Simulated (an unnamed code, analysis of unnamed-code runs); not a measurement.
# Where H_i (bond centre, by Br) puts its levels in the gap of LiBr (Fm-3m)

Charge states of H_i (bond centre, by Br) in LiBr (Fm-3m), set against the band edges. Model: a cell of 54 host atoms with 1 H put in.

Program: the unnamed code. Level of theory: place-levels on PBE runs: charge-transition levels and formation energies with image-charge correction and potential alignment at the atomic sites. Results are calculated unless marked as measured.

## (1) Starting point

The cell holds 55 atoms: 27 Li, 27 Br and 1 H. Cell: a = 11.686 Å, b = 11.686 Å, c = 11.686 Å, α = 60.0°, β = 60.0°, γ = 60.0°. It derives from LiBr (space group Fm-3m). Nearest the centre at fractional (0.417, 0.583, 0.583): H55 at 0.00 Å, Br28 at 1.38 Å, Li35 at 1.38 Å, Li51 at 3.08 Å, Li47 at 3.08 Å, Li29 at 3.08 Å, Li33 at 3.08 Å, Br16 at 3.08 Å.

Structure file:

```xyz
55
Lattice="0.0000 8.2633 8.2633 8.2633 0.0000 8.2633 8.2633 8.2633 0.0000" Properties=species:S:1:pos:R:3 pbc="T T T"
Li    0.0000    0.0000    0.0000
Br    2.7544    2.7544    2.7544
Li    2.7544    2.7544    0.0000
Br    5.5089    5.5089    2.7544
Li    5.5089    5.5089    0.0000
Br    8.2633    8.2633    2.7544
Li    2.7544    0.0000    2.7544
Br    5.5089    2.7544    5.5089
Li    5.5089    2.7544    2.7544
Br    8.2633    5.5089    5.5089
Li    8.2633    5.5089    2.7544
Br   11.0178    8.2633    5.5089
Li    5.5089    0.0000    5.5089
Br    8.2633    2.7544    8.2633
Li    8.2633    2.7544    5.5089
Br   11.0178    5.5089    8.2633
Li   11.0178    5.5089    5.5089
Br   13.7722    8.2633    8.2633
Li    0.0000    2.7544    2.7544
Br    2.7544    5.5089    5.5089
Li    2.7544    5.5089    2.7544
Br    5.5089    8.2633    5.5089
Li    5.5089    8.2633    2.7544
Br    8.2633   11.0178    5.5089
Li    2.7544    2.7544    5.5089
Br    5.5089    5.5089    8.2633
Li    5.5089    5.5089    5.5089
Br    8.2633    8.2633    8.2633
Li    8.2633    8.2633    5.5089
Br   11.0178   11.0178    8.2633
Li    5.5089    2.7544    8.2633
Br    8.2633    5.5089   11.0178
Li    8.2633    5.5089    8.2633
Br   11.0178    8.2633   11.0178
Li   11.0178    8.2633    8.2633
Br   13.7722   11.0178   11.0178
Li    0.0000    5.5089    5.5089
Br    2.7544    8.2633    8.2633
Li    2.7544    8.2633    5.5089
Br    5.5089   11.0178    8.2633
Li    5.5089   11.0178    5.5089
Br    8.2633   13.7722    8.2633
Li    2.7544    5.5089    8.2633
Br    5.5089    8.2633   11.0178
Li    5.5089    8.2633    8.2633
Br    8.2633   11.0178   11.0178
Li    8.2633   11.0178    8.2633
Br   11.0178   13.7722   11.0178
Li    5.5089    5.5089   11.0178
Br    8.2633    8.2633   13.7722
Li    8.2633    8.2633   11.0178
Br   11.0178   11.0178   13.7722
Li   11.0178   11.0178   11.0178
Br   13.7722   13.7722   13.7722
H     9.6405    8.2633    8.2633
```

The host's dielectric constants go in as inputs: 3.56 for the electrons alone, 12.63 with the ions, from a response run on this crystal (DFPT, PBEsol) at that run's own cell.

The cell's shortest repeat is 11.7 Å.

## (2) Charge states

Levels follow from differences of total energies between charge states, each relaxed by itself.

Each atom starts 0.05 Å or so off its site in a random direction: a symmetric start keeps its symmetry, and would miss off-centre moves and Jahn–Teller distortions. Forces are taken at the zone centre alone. The cell holds 1 electron fewer than the neutral one, with a uniform background that keeps it neutral on the whole.

The sampling was tested on the host first: at the k-points planned (1x1x1 Gamma-centred) its energy lies 0.036 eV an atom from the dense-mesh value, so the final energies take a denser sampling.

One of the inputs; charge, spin and start change from state to state.

qp1.relax_smeared/input.yaml

```yaml
crystal:
  lattice:
    - [0.0, 2.75444022, 2.75444022]
    - [2.75444022, 0.0, 2.75444022]
    - [2.75444022, 2.75444022, 0.0]
  atoms:
    - { symbol: Li, position: [0.0, 0.0, 0.0] }
    - { symbol: Br, position: [0.5, 0.5, 0.5] }
  supercell: [3, 3, 3]
  defects:
    - { interstitial: { symbol: H, position: [0.416667, 0.583333, 0.583333] } }
total_charge: 1
basis:
  ecutwfc: 420
  xc_grid: 2
hamiltonian:
  xc: pbe
kpoints:
  mp_grid: { grid: [1, 1, 1] }
scf:
  occupations: { method: fermi_dirac, width: 0.01 }
  max_iter: 100
output:
  forces: true
  charged_corrections: { epsilon: 3.56, static_epsilon: 12.63 }
relax:
  f_tol: 0.01
  max_steps: 80
  random_displacement: { amplitude: 0.05, seed: 7434 }
checkpoint:
  write: "../qp1.relax_smeared.run"
  compress: false
  write_wavefunctions: true
  write_every: 100000
```

Launch:

```
$ dft run input.yaml --threads 4 --pin off --max-ram 7536MiB --backend cpu --events-out ev --progress --plain --runs-dir out
```

Defect states can disperse in a cell of this size, so the energy is taken again at a 2×2×2 shifted mesh, on the relaxed structure.

The run of this state that the levels use, under PBE:

qp1.point/input.yaml

```yaml
crystal:
  checkpoint: "../qp1.relax_smeared.run"
  host: checkpoint
total_charge: 1
basis:
  ecutwfc: 420
  xc_grid: 2
hamiltonian:
  xc: pbe
kpoints:
  mp_grid: { grid: [2, 2, 2], shift: [0.5, 0.5, 0.5] }
scf:
  occupations: { method: fermi_dirac, width: 0.01 }
  max_iter: 100
output:
  forces: true
  eigenvalues: true
  charged_corrections:
    epsilon: 3.56
    static_epsilon: 12.63
    defect_position: [0.416667, 0.583333, 0.583333]
  eigenstates: { localisation: true }
  populations: true
  band_densities: [{ bands: [v1, v1] }, { bands: [c1, c1] }]
  write_density: true
  write_potential: true
  volumetric_format: npy
checkpoint:
  read: "../qp1.relax_smeared.run"
  write: "../qp1.point.run"
  compress: false
  write_wavefunctions: false
  write_every: 100000
```

Relaxations under PBE at the zone centre alone; times on 4 threads of Arm Neoverse V2, shared host:

```csv
charge,moment (μB),occupations,outcome,steps,largest displacement against the far atoms (Å),time
0,1,fermi-dirac,converged,20,1.95,2.4 min
+1,0,fermi-dirac,converged,12,1.36,37 s
```

Single points under PBE at a 2×2×2 shifted mesh; times on 4 threads of Arm Neoverse V2, shared host:

```csv
charge,moment (μB),occupations,outcome,time
0,1,fermi-dirac,converged,1.9 min
+1,0,fermi-dirac,converged,56 s
```

Distances (Å) from H55 to the nearest atoms after relaxation with PBE:

```csv
charge,moment (μB),1.,2.,3.,4.,5.,6.
0,1,Li 2.31,Li 2.35,Li 2.36,Li 2.39,Br 2.49,Br 2.50
+1,0,Br 1.70,Br 1.70,Li 2.37,Li 2.37,Br 3.40,Br 3.40
```

## (3) Levels against the band edges, PBE

A charged cell interacts with its images and the background, and its potential has another zero than the host's. place-levels removes the first by a point-charge model, screened by the static dielectric constant since the ions have relaxed around the charge, and the second by comparing potentials at atoms far from the defect.

The host is a run of the defect-free crystal in the same cutoffs, grids and k-points, so that basis and sampling errors cancel in part in the differences. Its band edges come from a run of the primitive cell that searches the zone for them. Chemical potentials are energies per atom of H (H2 molecule), run with the same functional and cutoff.

levels.point.yaml

```yaml
host:
  run: host.point.run
  levels_from: { run: edges.point.run }
states: [q0_M1.point.run, qp1.point.run]
geometry_from:
  q0_M1.point.run: q0_M1.relax_smeared.run
  qp1.point.run: qp1.relax_smeared.run
chemical_potentials:
  H:
    energy: -15.87217
    dataset: "<sha256 of the dataset>"
epsilon: 3.56
static_epsilon: 12.63
vertical:
  - { from: qp1.point.run, to: qp1.point_neutral.run }
```

Launch:

```
$ dft place-levels levels.point.yaml -- --threads 4 --pin off --max-ram 7536MiB
```

Numbers of over 12 decimals in the logs are rounded to 6 here.

Log:

```text
[... repeated set-up lines and file paths are left out, and long positions are rounded to six places ...]
(+1/0) 3.015 eV above the valence edge, 1.900 eV under the conduction edge
formation energy of charge +1: -0.420 eV with the Fermi level at the valence edge
formation energy of charge 0: +2.595 eV with the Fermi level at the valence edge
vertical +1 to 0: no energy, since no alignment is typed
  the change from vertical[0].from (qp1.point.run) to vertical[0].to (qp1.point_neutral.run): by its potential at epsilon 3.56 it stands at 0.332 0.502 0.668, with an rms radius of about 4.4 Å (3.0 1.1 3.0 Å across the planes of the cell's vectors); [...]
  edges by pbe of host.levels_from (edges.point.run), its mesh sampled to repeats of 35.06 Å (the valence edge +0.025 eV and the conduction edge -0.266 eV from those of the host's own run), gap 4.915 eV; the host is sampled to repeats of 23.37 Å
  the defect's cells are sampled to repeats of 23.37 Å, like sampling
  charge +1: -80774.2067 eV with its correction of +0.169 eV, at epsilon 12.63, aligned at sites: +0.0110 eV, mean over 10 atomic sites at or beyond 5.84 Å from the defect at [0.4167, 0.5833, 0.5833], with +0.000000 for the charge's moments and without [...]
  charge 0: +0.000 eV for its dipole among its images, +0.000 omitted
  of states[1] (qp1.point.run): it parts from the run at its places by a charge that spreads by about 3 Å along one vector (1.7 Å or more is wide), by its potential at epsilon 3.56, taken for that of held ions (one typed too small widens it), where the cell [...]
  of states[0] (q0_M1.point.run): its alignment with the host at atomic sites is doubtful: the cell is too small to show whether the defect's potential has decayed: take a larger one
  of vertical[0].from (qp1.point.run): it parts from the run at its places by a charge that spreads by about 3 Å along one vector (1.7 Å or more is wide), by its potential at epsilon 3.56, taken for that of held ions (one typed too small widens it), where the [...]
  vertical[0].to (qp1.point_neutral.run): levels filled in part (TS 0.003 eV): its energy is of no whole electron's
  of vertical[0].to (qp1.point_neutral.run): its moments are held at its close (magnetization.spin_locking), by a field of 0.199 eV a Bohr magneton, and its energy and levels are of the state that this holds: a run that lets them go can end lower
```

It took 0.19 s on 4 threads of Arm Neoverse V2, shared host.

Levels between the charges placed, in eV above the valence top:

```csv
,gap (eV),(+1/0)
PBE,4.91,3.01
```

Corrections by state:

```csv
charge,moment (μB),image terms and alignment (eV),band filling (eV),ε used,"over the lowest of its charge, as the program ranks them, band filling apart (eV)"
+1,0.0,0.169,-,12.63,0.000
0,1.0,0.000,-,-,0.000
```

The charged structures listed were also run neutral, and place-levels reads from each pair, by the potential or the spins, how wide the charge is by which they differ; that can be the carrier of either run.

```csv
charge,rms radius (Å),spread where it is widest against the cell (Å),wide from (Å),reading
+1,4.4,3.01,1.65,wide
```

The neutral runs of these pairs need not share the spin of the lowest neutral state, and very wide values only mean spread over the cell.

From the program's caveats on the states, each cut to its opening words:

- charge +1: it parts from the run at its places by a charge that spreads by about 3 Å along one vector (1.7 Å or more is wide), by its potential at epsilon 3.56, taken for [...]
- charge +1, 0 (1 μB): its alignment with the host at atomic sites is doubtful: the cell is too small to show whether the defect's potential has decayed: take a larger one
- charge +1: the far atoms show a dipole or second moment of the defect's charge, for which the correction takes or leaves out 0.124 eV: further moments aren't read, and [...]

Chemical potentials of the elements' reference phases, run alike. Formation energies (elemental references), with the Fermi level at the valence top and at the conduction bottom (gap 4.91 eV):

```csv
charge,at valence top (eV),at conduction bottom (eV),correction included (eV)
+1,-0.42,4.49,0.17
0,2.59,2.59,0.00
```

(Fermi level (eV), lowest formation energy (eV)): (0.00, -0.42), (0.45, 0.03), (0.89, 0.47), (1.34, 0.92), (1.79, 1.37), (2.23, 1.81), (2.68, 2.26), (3.13, 2.59), (3.58, 2.59), (4.02, 2.59), (4.47, 2.59), (4.91, 2.59)

## (4) Effect of the sampling

The relaxations' own energies give the levels at their sampling, for comparison.

levels.relax_mesh.yaml

```yaml
host:
  run: host.relax.run
  levels_from: { run: edges.relax.run }
states: [q0_M1.relax_smeared.run, qp1.relax_smeared.run]
chemical_potentials:
  H:
    energy: -15.87217
    dataset: "<sha256 of the dataset>"
```

Launch:

```
$ dft place-levels levels.relax_mesh.yaml -- --threads 4 --pin off --max-ram 7536MiB
```

Log:

```text
(+1/0) 3.031 eV above the valence edge, 1.884 eV under the conduction edge
formation energy of charge +1: -0.479 eV with the Fermi level at the valence edge
formation energy of charge 0: +2.552 eV with the Fermi level at the valence edge
  edges by pbe of host.levels_from (edges.relax.run), its mesh sampled to repeats of 35.06 Å (the valence edge -0.038 eV and the conduction edge -0.027 eV from those of the host's own run), gap 4.915 eV; the host is sampled to repeats of 11.69 Å
[... the lines on each state left out ...]
```

Elapsed: 0.09 s, on 4 threads.

Levels between neighbouring charges, in eV above the valence top:

```csv
,gap (eV),(+1/0)
the zone centre alone,4.91,3.03
a 2×2×2 shifted mesh,4.91,3.01
```

Going from the zone centre alone to a 2×2×2 shifted mesh moves the levels that carry no band-filling term by up to 0.02 eV and formation energies against the elements by up to 0.06 eV.

## (5) What a wrong or other choice does

In this try the input is made faulty on purpose, to show what that does.

Another version of the file is tried.

levels.try0.yaml is levels.point.yaml with these lines changed:

```diff
-  run: host.point.run
+  run: q0_M1.point.run
```

Launch:

```
$ dft place-levels levels.try0.yaml -- --threads 4 --pin off --max-ram 7536MiB
```

Log:

```text
Error: host.levels_from (edges.point.run): its edges are counted from another zero than the host's: the two are of other crystals, Br 0.491 H 0.018 Li 0.491 and Br 0.500 Li 0.500: lay the levels of a run of this one's elements in its proportions (levels_from [...]
```

It took 0.07 s on 4 threads of Arm Neoverse V2, shared host.

The change: a defect cell named as host.

No levels were formed: the file was rejected.

## (6) What came out

```json
{
 "gap of the host": "4.91 eV (PBE)",
 "level (plus 1/0)": "3.01 eV above the valence top",
 "lowest of the charges placed, just above the valence top (0.02 eV)": "+1",
 "lowest of the charges placed, just below the conduction bottom (0.02 eV)": "0",
 "lowest formation energy at mid-gap of the charges run, elemental references": "2.04 eV"
}
```

What this shows: Of the charges placed (0 and +1), the lowest changes at 3.01 eV (+1/0) above the valence top, in a gap of 4.91 eV. Charges above +1 and below 0 were not placed, so these runs say nothing of levels that involve them. States placed: +1 at 0 μB; 0 at 1 μB. Other spin states or structures, where not listed, weren't placed. At charge 0 and +1 the atom put in ends up to 1.9 Å from its starting place, so the name tells the start alone and the levels can join different sites. H is taken at its element; compounds, which aren't counted here, bound the chemical potentials and would shift these formation energies. Going from the zone centre alone to a 2×2×2 shifted mesh moves the levels that carry no band-filling term by up to 0.02 eV and formation energies against the elements by up to 0.06 eV. The program doubts the alignment of potentials for at least one state, a sign that the cell is small. What this leaves open: PBE makes the gap too small and tends to spread out bound carriers; force components of up to 0.11 eV/Å remain in a run at the final settings.

[Logs are printed without paths, hosts, clocks, repeated set-up lines and the standing remarks that a program may print on its own settings, such as how far it seeks lower states.]

[Hosts, paths, dates, database ids (printed as entryN), source tags and the programs' standing remarks are cut or masked in the printed files.]

[Where a table of states has a column of steps, it counts the stored structures, which are thinned; the runs took as many ionic steps or more.]

[A defect's name tells the site on which it was built; relaxed atoms can leave that site.]

[For some hosts the program warned that the k-mesh of the response run may be too coarse for force constants and the static dielectric constant; such warnings are not shown here.]
